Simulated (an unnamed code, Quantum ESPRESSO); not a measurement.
## Be2B (Fm-3m): zone-centre phonons

Which modes does Be2B (Fm-3m) have at the zone centre?

Method: DFT LDA, scalar-relativistic, plane waves, JTH PAW pseudopotentials, in Quantum ESPRESSO 7.5.

## (1) Set-up

The structure is cubic, space group Fm-3m (No. 225). The conventional cell has a = 4.670 Å, b = 4.670 Å, c = 4.670 Å, α = 90.00°, β = 90.00°, γ = 90.00°. Nearest to Be lie 4 B at 2.02 Å. B has 8 Be at 2.02 Å nearest. Farther neighbours are not listed.

## (2) A probe with smearing

A cheap run with smearing and empty bands tells whether the crystal has a gap, which decides between fixed occupations and smearing later on.

The input, probe.in:

```
 &control
    calculation='scf',
    prefix='x',
    outdir='./tmp',
    pseudo_dir='./pseudo',
    tprnfor=.true.,
    tstress=.true.,
    verbosity='high',
 /
 &system
    ibrav=2,
    celldm(1)=8.825021,
    nat=3,
    ntyp=2,
    ecutwfc=50.0,
    ecutrho=250.0,
    occupations='smearing',
    smearing='gaussian',
    degauss=0.01,
 /
 &electrons
    conv_thr=1.0d-07,
    mixing_beta=0.7,
    electron_maxstep=100,
 /
ATOMIC_SPECIES
 Be      9.0122  Be.upf
 B      10.8100  B.upf
ATOMIC_POSITIONS crystal
 Be     0.750000000   0.750000000   0.750000000
 Be     0.250000000   0.250000000   0.250000000
 B      0.000000000   0.000000000   0.000000000
K_POINTS automatic
 6 6 6 0 0 0
```

Run with:

```bash
> OMP_NUM_THREADS=1 mpirun -n 4 pw.x -nk 4 -in probe.in > probe.out
```

Log:

```text
[banners, grids, parts of the stress and lines that vanish by symmetry left out]
Program PWSCF v.7.5
     file Be.upf: wavefunction(s)  2P 0P renormalized
     file B.upf: wavefunction(s)  2S 0S 2P 0P renormalized
[...]
kinetic-energy cutoff     =      50.0000  Ry
     charge density cutoff     =     250.0000  Ry
     scf convergence threshold =      1.0E-07
[...]
Exchange-correlation= SLA PW NOGX NOGC
                           (   1   4   0   0   0   0   0)
[...]
48 Sym. Ops., with inversion, found
[...]
(     0          1          0      )
                  (     0          0          1      )
[...]
(  0.0000000  1.0000000  0.0000000 )
                  (  0.0000000  0.0000000  1.0000000 )
[...]
(     1          0         -1      )
                  (     0          0         -1      )
[...]
(     0          1         -1      )
                  (     0          1          0      )
[...]
( -1.0000000  0.0000000  0.0000000 )
                  (  0.0000000  1.0000000  0.0000000 )
[...]
number of k points=    16  Gaussian smearing, width (Ry)=  0.0100
[...]
End of self-consistent calculation
[...]
the Fermi energy is     6.9963 ev
!    total energy              =     -69.36910211 Ry
[...]
convergence has been achieved in   6 iterations
[...]
atom    1 type  1   force =     0.00000000    0.00000000    0.00000000
     atom    2 type  1   force =     0.00000000    0.00000000   -0.00000000
     atom    3 type  2   force =     0.00000000    0.00000000    0.00000000
[...]
Total force =     0.000000     Total SCF correction =     0.000000
[...]
total   stress  (Ry/bohr**3)                   (kbar)     P=     -142.01
[...]
XML data file, charge density, pseudopotentials, collected wavefunctions

   JOB DONE.
```

It took 1.4 s on 4 MPI ranks of Arm Neoverse V2, shared host; 5.2 s of CPU time.

This step gave:

```yaml
volume_per_atom: 8.487 Å³
pressure: -14.20 GPa
gap_on_the_k_mesh: 0 eV
```

No gap opens on this mesh, so smearing is kept; the start stands at -14 GPa.

## (3) Relaxation

Frequencies change by per cents with a per cent of volume, so the structure is first brought to rest at this level of theory.

The input, relax.in:

```
 &control
    calculation='vc-relax',
    prefix='x',
    outdir='./tmp',
    pseudo_dir='./pseudo',
    tprnfor=.true.,
    tstress=.true.,
    forc_conv_thr=2.0d-05,
    etot_conv_thr=1.0d-07,
    nstep=40,
 /
 &system
    ibrav=2,
    celldm(1)=8.825021,
    nat=3,
    ntyp=2,
    ecutwfc=50.0,
    ecutrho=250.0,
    occupations='smearing',
    smearing='mv',
    degauss=0.02,
 /
 &electrons
    conv_thr=1.0d-11,
    mixing_beta=0.7,
    electron_maxstep=100,
 /
 &ions
 /
 &cell
    press_conv_thr=0.1,
 /
ATOMIC_SPECIES
 Be      9.0122  Be.upf
 B      10.8100  B.upf
ATOMIC_POSITIONS crystal
 Be     0.750000000   0.750000000   0.750000000
 Be     0.250000000   0.250000000   0.250000000
 B      0.000000000   0.000000000   0.000000000
K_POINTS automatic
 12 12 12 0 0 0
```

Run with:

```bash
> OMP_NUM_THREADS=1 mpirun -n 4 pw.x -nk 4 -in relax.in > relax.out
```

Log:

```text
[banners, grids, parts of the stress and lines that vanish by symmetry left out]
[banner, memory and clock lines left out]
Program PWSCF v.7.5

[...]
kinetic-energy cutoff     =      50.0000  Ry
     charge density cutoff     =     250.0000  Ry
     scf convergence threshold =      1.0E-11
[...]
energy convergence thresh.=      1.0E-07
     force convergence thresh. =      2.0E-05
     press convergence thresh. =      1.0E-01
     Exchange-correlation= SLA PW NOGX NOGC
                           (   1   4   0   0   0   0   0)
[...]
48 Sym. Ops., with inversion, found
[...]
number of k points=    72  Marzari-Vanderbilt smearing, width (Ry)=  0.0200
[...]
End of self-consistent calculation
[...]
the Fermi energy is     6.8187 ev
!    total energy              =     -69.36808257 Ry
[...]
convergence has been achieved in   9 iterations
[...]
atom    1 type  1   force =     0.00000000    0.00000000   -0.00000000
     atom    2 type  1   force =    -0.00000000   -0.00000000    0.00000000
     atom    3 type  2   force =    -0.00000000   -0.00000000   -0.00000000
     Total force =     0.000000     Total SCF correction =     0.000000
[...]
total   stress  (Ry/bohr**3)                   (kbar)     P=     -141.91
[...]
number of bfgs steps    =   0
[...]
CELL_PARAMETERS (alat=  8.82502100)
[...]
ATOMIC_POSITIONS (crystal)
Be               0.7500000000        0.7500000000        0.7500000000
Be               0.2500000000        0.2500000000        0.2500000000
B                0.0000000000       -0.0000000000        0.0000000000
[...]
New effective cutoffs (rho, wfc):  261.88   52.50
[...]
End of self-consistent calculation
[...]
the Fermi energy is     7.5058 ev
!    total energy              =     -69.37632532 Ry
[...]
convergence has been achieved in   9 iterations
[...]
atom    1 type  1   force =     0.00000000    0.00000000    0.00000000
     atom    2 type  1   force =     0.00000000    0.00000000    0.00000000
     atom    3 type  2   force =     0.00000000    0.00000000    0.00000000
     Total force =     0.000000     Total SCF correction =     0.000000
[...]
total   stress  (Ry/bohr**3)                   (kbar)     P=      -52.83
[...]
number of bfgs steps    =   1
[...]
CELL_PARAMETERS (alat=  8.82502100)
[...]
ATOMIC_POSITIONS (crystal)
Be               0.7500000000        0.7500000000        0.7500000000
[...]
New effective cutoffs (rho, wfc):  269.13   53.95
[...]
End of self-consistent calculation
[...]
the Fermi energy is     7.9084 ev
!    total energy              =     -69.37733602 Ry
[...]
convergence has been achieved in  10 iterations
[...]
atom    1 type  1   force =     0.00000000   -0.00000000    0.00000000
     atom    2 type  1   force =     0.00000000    0.00000000    0.00000000
     atom    3 type  2   force =    -0.00000000   -0.00000000    0.00000000
     Total force =     0.000000     Total SCF correction =     0.000000
[...]
total   stress  (Ry/bohr**3)                   (kbar)     P=        8.34
[...]
number of bfgs steps    =   2
[...]
CELL_PARAMETERS (alat=  8.82502100)
[...]
ATOMIC_POSITIONS (crystal)
[...]
New effective cutoffs (rho, wfc):  268.15   53.76
[...]
End of self-consistent calculation
[...]
the Fermi energy is     7.8537 ev
!    total energy              =     -69.37735880 Ry
[...]
convergence has been achieved in   8 iterations
[...]
atom    1 type  1   force =    -0.00000000   -0.00000000    0.00000000
     atom    2 type  1   force =    -0.00000000   -0.00000000   -0.00000000
     atom    3 type  2   force =     0.00000000    0.00000000    0.00000000
     Total force =     0.000000     Total SCF correction =     0.000000
[...]
total   stress  (Ry/bohr**3)                   (kbar)     P=       -0.37
[...]
number of bfgs steps    =   3
[...]
CELL_PARAMETERS (alat=  8.82502100)
[...]
ATOMIC_POSITIONS (crystal)
[...]
New effective cutoffs (rho, wfc):  268.19   53.76
[...]
End of self-consistent calculation
[...]
the Fermi energy is     7.8560 ev
!    total energy              =     -69.37735885 Ry
[...]
convergence has been achieved in   7 iterations
[...]
atom    1 type  1   force =     0.00000000    0.00000000    0.00000000
     atom    2 type  1   force =     0.00000000    0.00000000    0.00000000
     atom    3 type  2   force =    -0.00000000   -0.00000000   -0.00000000
     Total force =     0.000000     Total SCF correction =     0.000000
[...]
total   stress  (Ry/bohr**3)                   (kbar)     P=       -0.00
[...]
bfgs converged in   5 scf cycles and   4 bfgs steps
[...]
End of BFGS Geometry Optimization
     Final enthalpy           =     -69.3773588465 Ry
     File ./tmp/x.bfgs deleted, as requested
[...]
CELL_PARAMETERS (alat=  8.82502100)
[...]
ATOMIC_POSITIONS (crystal)
[...]
Be               0.2500000000        0.2500000000        0.2500000000
B                0.0000000000        0.0000000000       -0.0000000000
[...]
Final scf calculation at the relaxed structure.
[...]
kinetic-energy cutoff     =      50.0000  Ry
     charge density cutoff     =     250.0000  Ry
     scf convergence threshold =      1.0E-13
[...]
press convergence thresh. =      1.0E-01
     Exchange-correlation= SLA PW NOGX NOGC
                           (   1   4   0   0   0   0   0)
[...]
48 Sym. Ops., with inversion, found
[...]
number of k points=    72  Marzari-Vanderbilt smearing, width (Ry)=  0.0200
[...]
End of self-consistent calculation
[...]
the Fermi energy is     7.8561 ev
!    total energy              =     -69.37678545 Ry
[...]
convergence has been achieved in  11 iterations
[...]
atom    1 type  1   force =     0.00000000    0.00000000    0.00000000
     atom    2 type  1   force =    -0.00000000   -0.00000000    0.00000000
     atom    3 type  2   force =     0.00000000    0.00000000    0.00000000
     Total force =     0.000000     Total SCF correction =     0.000000
[...]
total   stress  (Ry/bohr**3)                   (kbar)     P=        0.16
[...]
XML data file, charge density, pseudopotentials, collected wavefunctions
```

It took 16 s on 4 MPI ranks.

The steps of the relaxation:

| step | energy less that of the first step (eV) | largest force (eV/Å) | pressure (GPa) | volume (Å³) |
| --- | --- | --- | --- | --- |
| 1 | 0.0000 | 0.0000 | -14.19 | 25.46 |
| 2 | -0.1121 | 0.0000 | -5.28 | 23.66 |
| 3 | -0.1259 | 0.0000 | 0.83 | 22.71 |
| 4 | -0.1262 | 0.0000 | -0.04 | 22.84 |
| 5 | -0.1262 | 0.0000 | 0.00 | 22.83 |
| 6 | -0.1184 | 0.0000 | 0.02 | 22.83 |

| conventional cell, symmetrised | before | after | change |
| --- | --- | --- | --- |
| a (Å) | 4.670 | 4.503 | -3.6 % |
| b (Å) | 4.670 | 4.503 | -3.6 % |
| c (Å) | 4.670 | 4.503 | -3.6 % |
| volume (Å³/atom) | 8.49 | 7.61 | -10.3 % |

Final coordinates:

```xyz
3
Lattice="-2.2517 0.0000 2.2517 0.0000 2.2517 2.2517 -2.2517 2.2517 0.0000" Properties=species:S:1:pos:R:3 pbc="T T T"
Be   -3.3776    3.3776    3.3776
Be   -1.1259    1.1259    1.1259
B     0.0000    0.0000    0.0000
```

The last row of the table of steps is pw.x's closing run on a basis chosen anew for the final cell, so its energy can jump.

This step gave:

```yaml
volume_per_atom: 7.611 Å³
pressure: 0.016 GPa
```

The volume changes by -10.3 % from the cell with which this run began.

## (4) Self-consistent run for the response

The response is built on this ground state, so it is converged far tighter than an energy would need. Smearing stays on, as the first look found no gap above 0.3 eV.

The input, scf.in:

```
 &control
    calculation='scf',
    prefix='x',
    outdir='./tmp',
    pseudo_dir='./pseudo',
    tprnfor=.true.,
    tstress=.true.,
 /
 &system
    ibrav=2,
    celldm(1)=8.51021397,
    nat=3,
    ntyp=2,
    ecutwfc=50.0,
    ecutrho=250.0,
    occupations='smearing',
    smearing='mv',
    degauss=0.02,
 /
 &electrons
    conv_thr=1.0d-12,
    mixing_beta=0.7,
    electron_maxstep=100,
 /
ATOMIC_SPECIES
 Be      9.0122  Be.upf
 B      10.8100  B.upf
ATOMIC_POSITIONS crystal
 Be     0.750000000   0.750000000   0.750000000
 Be     0.250000000   0.250000000   0.250000000
 B      0.000000000   0.000000000   0.000000000
K_POINTS automatic
 12 12 12 0 0 0
```

Run with:

```bash
> OMP_NUM_THREADS=1 mpirun -n 4 pw.x -nk 4 -in scf.in > scf.out
```

Log:

```text
[banners, grids, parts of the stress and lines that vanish by symmetry left out]
[banner, memory and clock lines left out]
Program PWSCF v.7.5

[...]
kinetic-energy cutoff     =      50.0000  Ry
     charge density cutoff     =     250.0000  Ry
     scf convergence threshold =      1.0E-12
[...]
Exchange-correlation= SLA PW NOGX NOGC
                           (   1   4   0   0   0   0   0)
[...]
48 Sym. Ops., with inversion, found
[...]
number of k points=    72  Marzari-Vanderbilt smearing, width (Ry)=  0.0200
[...]
End of self-consistent calculation
[...]
the Fermi energy is     7.8561 ev
!    total energy              =     -69.37678545 Ry
[...]
convergence has been achieved in   9 iterations
[...]
atom    1 type  1   force =     0.00000000    0.00000000    0.00000000
     atom    2 type  1   force =     0.00000000    0.00000000    0.00000000
     atom    3 type  2   force =    -0.00000000   -0.00000000   -0.00000000
     Total force =     0.000000     Total SCF correction =     0.000000
[...]
total   stress  (Ry/bohr**3)                   (kbar)     P=        0.16
[...]
XML data file, charge density, pseudopotentials, collected wavefunctions
```

The job ended after 3.3 s (4 MPI ranks; 13 s of CPU time).

The cell stands at 0.016 GPa, close enough for phonons.

## (5) Linear response at Γ

At q = 0 one unit cell holds all displacements; symmetry groups them into irreducible representations that are solved one by one. With smeared occupations no response to a homogeneous field can be asked.

The input, ph.in:

```
phonons
 &inputph
    prefix='x',
    outdir='./tmp',
    fildyn='g.dyn',
    tr2_ph=1.0d-18,
    alpha_mix(1)=0.4,
    nmix_ph=8,
 /
0.000000000 0.000000000 0.000000000
```

Run with:

```bash
> OMP_NUM_THREADS=1 mpirun -n 4 ph.x -nk 4 -in ph.in > ph.out
```

Log:

```text
[banners, grids, parts of the stress and lines that vanish by symmetry left out]
[banner, memory and clock lines left out]
Program PHONON v.7.5

     ./tmp/x.save/

     file Be.upf: wavefunction(s)  2P 0P renormalized
     file B.upf: wavefunction(s)  2S 0S 2P 0P renormalized

     IMPORTANT: XC functional enforced from input :
     Exchange-correlation= PW
                           (   1   4   0   0   0   0   0)
     Any further DFT definition will be discarded
     Please, verify this is what you really want

     G-vector sticks info

     Check: negative core charge=   -0.000002
     Reading collected, re-writing distributed wavefunctions in ./tmp/

     Number and degeneracy of irreps per q-point
       N         xq(1)         xq(2)         xq(3)   N irreps
       1   0.000000000   0.000000000   0.000000000       3
        3   3   3

     Calculation of q =    0.0000000   0.0000000   0.0000000

     phonons

     bravais-lattice index     =            2
     lattice parameter (alat)  =       8.5102  a.u.
     unit-cell volume          =     154.0854 (a.u.)^3
     number of atoms/cell      =            3
     number of atomic types    =            2
     kinetic-energy cut-off    =      50.0000  Ry
     charge density cut-off    =     250.0000  Ry
     convergence threshold     =      1.0E-18
     beta                      =       0.4000
     number of iterations used =            8
     Exchange-correlation= PW
                           (   1   4   0   0   0   0   0)

     celldm(1)=    8.51021  celldm(2)=    0.00000  celldm(3)=    0.00000
     celldm(4)=    0.00000  celldm(5)=    0.00000  celldm(6)=    0.00000

     crystal axes: (cart. coord. in units of alat)
               a(1) = ( -0.5000  0.0000  0.5000 )
               a(2) = (  0.0000  0.5000  0.5000 )
               a(3) = ( -0.5000  0.5000  0.0000 )

     reciprocal axes: (cart. coord. in units 2 pi/alat)
               b(1) = ( -1.0000 -1.0000  1.0000 )
               b(2) = (  1.0000  1.0000  1.0000 )
               b(3) = ( -1.0000  1.0000 -1.0000 )

     Atoms inside the unit cell:

     Cartesian axes

     site n.  atom      mass           positions (alat units)
        1  Be      9.0122   tau(    1) = (   -0.75000    0.75000    0.75000  )
        2  Be      9.0122   tau(    2) = (   -0.25000    0.25000    0.25000  )
        3  B      10.8100   tau(    3) = (    0.00000    0.00000    0.00000  )

     Computing dynamical matrix for
                    q = (   0.0000000   0.0000000   0.0000000 )

     49 Sym.Ops. (with q -> -q+G )

     G cutoff =  458.6287  (  10177 G-vectors)     FFT grid: ( 32, 32, 32)
     G cutoff =  366.9030  (   7391 G-vectors)  smooth grid: ( 27, 27, 27)

     number of k points=    72  Marzari-Vanderbilt smearing, width (Ry)=  0.0200
                       cart. coord. in units 2pi/alat
        k(    1) = (   0.0000000   0.0000000   0.0000000), wk =   0.0011574
        k(    2) = (  -0.0833333   0.0833333  -0.0833333), wk =   0.0092593
        k(    3) = (  -0.1666667   0.1666667  -0.1666667), wk =   0.0092593
        [... further k-points left out ...]

     PseudoPot. # 1 for Be read from file:
     ./pseudo/Be.upf
     Pseudo is Projector augmented-wave + core cor, Zval =  4.0
     Shape of augmentation charge: SINC**2
     Using radial grid of  888 points,  4 beta functions with:
                l(1) =   0
                l(2) =   0
                l(3) =   1
                l(4) =   1
     Q(r) pseudized with 0 coefficients

     PseudoPot. # 2 for B  read from file:
     ./pseudo/B.upf
     Pseudo is Projector augmented-wave + core cor, Zval =  3.0
     Shape of augmentation charge: SINC**2
     Using radial grid of  906 points,  4 beta functions with:
                l(1) =   0
                l(2) =   0
                l(3) =   1
                l(4) =   1
     Q(r) pseudized with 0 coefficients

     Mode symmetry, O_h (m-3m)  point group:

     Atomic displacements:
     There are    3 irreducible representations

     Representation     1      3 modes -  To be done

     Representation     2      3 modes -  To be done

     Representation     3      3 modes -  To be done

     Alpha used in Ewald sum =   2.6000

     Representation #   1 modes #   1   2   3

     Self-consistent Calculation
      thresh= 1.000E-02 alpha_mix =  0.400 |ddv_scf|^2 =  6.151E-07
      thresh= 7.843E-05 alpha_mix =  0.400 |ddv_scf|^2 =  9.993E-08
      thresh= 3.161E-05 alpha_mix =  0.400 |ddv_scf|^2 =  8.928E-10
      thresh= 2.988E-06 alpha_mix =  0.400 |ddv_scf|^2 =  2.191E-12
      thresh= 1.480E-07 alpha_mix =  0.400 |ddv_scf|^2 =  5.629E-13
      thresh= 7.503E-08 alpha_mix =  0.400 |ddv_scf|^2 =  3.014E-16
      thresh= 1.736E-09 alpha_mix =  0.400 |ddv_scf|^2 =  5.238E-17
      thresh= 7.238E-10 alpha_mix =  0.400 |ddv_scf|^2 =  1.577E-20

     End of self-consistent calculation

     Convergence has been achieved

     Representation #   2 modes #   4   5   6

     Self-consistent Calculation
      thresh= 1.000E-02 alpha_mix =  0.400 |ddv_scf|^2 =  8.330E-08
      thresh= 2.886E-05 alpha_mix =  0.400 |ddv_scf|^2 =  1.187E-08
      thresh= 1.089E-05 alpha_mix =  0.400 |ddv_scf|^2 =  1.425E-11
      thresh= 3.775E-07 alpha_mix =  0.400 |ddv_scf|^2 =  3.895E-13
      thresh= 6.241E-08 alpha_mix =  0.400 |ddv_scf|^2 =  7.527E-15
      thresh= 8.676E-09 alpha_mix =  0.400 |ddv_scf|^2 =  2.004E-17
[...]
End of self-consistent calculation

     Convergence has been achieved

     Representation #   3 modes #   7   8   9

     Self-consistent Calculation
[...]
thresh= 2.270E-05 alpha_mix =  0.400 |ddv_scf|^2 =  8.262E-10
      thresh= 2.874E-06 alpha_mix =  0.400 |ddv_scf|^2 =  2.597E-11
      thresh= 5.096E-07 alpha_mix =  0.400 |ddv_scf|^2 =  9.859E-13
      thresh= 9.929E-08 alpha_mix =  0.400 |ddv_scf|^2 =  2.468E-14
      thresh= 1.571E-08 alpha_mix =  0.400 |ddv_scf|^2 =  1.309E-17
      thresh= 3.618E-10 alpha_mix =  0.400 |ddv_scf|^2 =  3.897E-18
      thresh= 1.974E-10 alpha_mix =  0.400 |ddv_scf|^2 =  6.279E-22

     End of self-consistent calculation

     Convergence has been achieved

     Number of q in the star =    1
     List of q in the star:
          1   0.000000000   0.000000000   0.000000000

     Diagonalizing the dynamical matrix

     q = (    0.000000000   0.000000000   0.000000000 )

 **************************************************************************
     freq (    1) =       0.068585 [THz] =       2.287759 [cm-1]
     freq (    2) =       0.068585 [THz] =       2.287759 [cm-1]
     freq (    3) =       0.068585 [THz] =       2.287759 [cm-1]
     freq (    4) =      15.597953 [THz] =     520.291717 [cm-1]
     freq (    5) =      15.597953 [THz] =     520.291717 [cm-1]
     freq (    6) =      15.597953 [THz] =     520.291717 [cm-1]
     freq (    7) =      21.957278 [THz] =     732.415943 [cm-1]
     freq (    8) =      21.957278 [THz] =     732.415943 [cm-1]
     freq (    9) =      21.957278 [THz] =     732.415943 [cm-1]
 **************************************************************************

     Mode symmetry, O_h (m-3m)  point group:

     freq (   1-   3) =          2.3  [cm-1]   --> T_1u G_15  G_4- I
     freq (   4-   6) =        520.3  [cm-1]   --> T_2g G_25' G_5+ R
     freq (   7-   9) =        732.4  [cm-1]   --> T_1u G_15  G_4- I
```

Elapsed: 45 s, on 4 MPI ranks.

Numbers from this step:

* largest acoustic frequency at the zone centre before the sum rule: 2.29 cm⁻¹
* highest optical zone-centre mode (no LO-TO term): 732.4 cm⁻¹
* lowest optical zone-centre mode: 520.3 cm⁻¹

The acoustic modes at Γ come out as far as 2.3 cm⁻¹ from zero, where they should vanish, a small numerical error.

(Part 1 of 2 ends here.)

[Host names and launcher messages were left out of these logs when they were recorded.]

[Logs are printed without paths, hosts, clocks, repeated set-up lines and the standing remarks that a program may print on its own settings, such as how far it seeks lower states.]

[Hosts, paths, dates, database ids (printed as entryN), source tags and the programs' standing remarks are cut or masked in the printed files.]
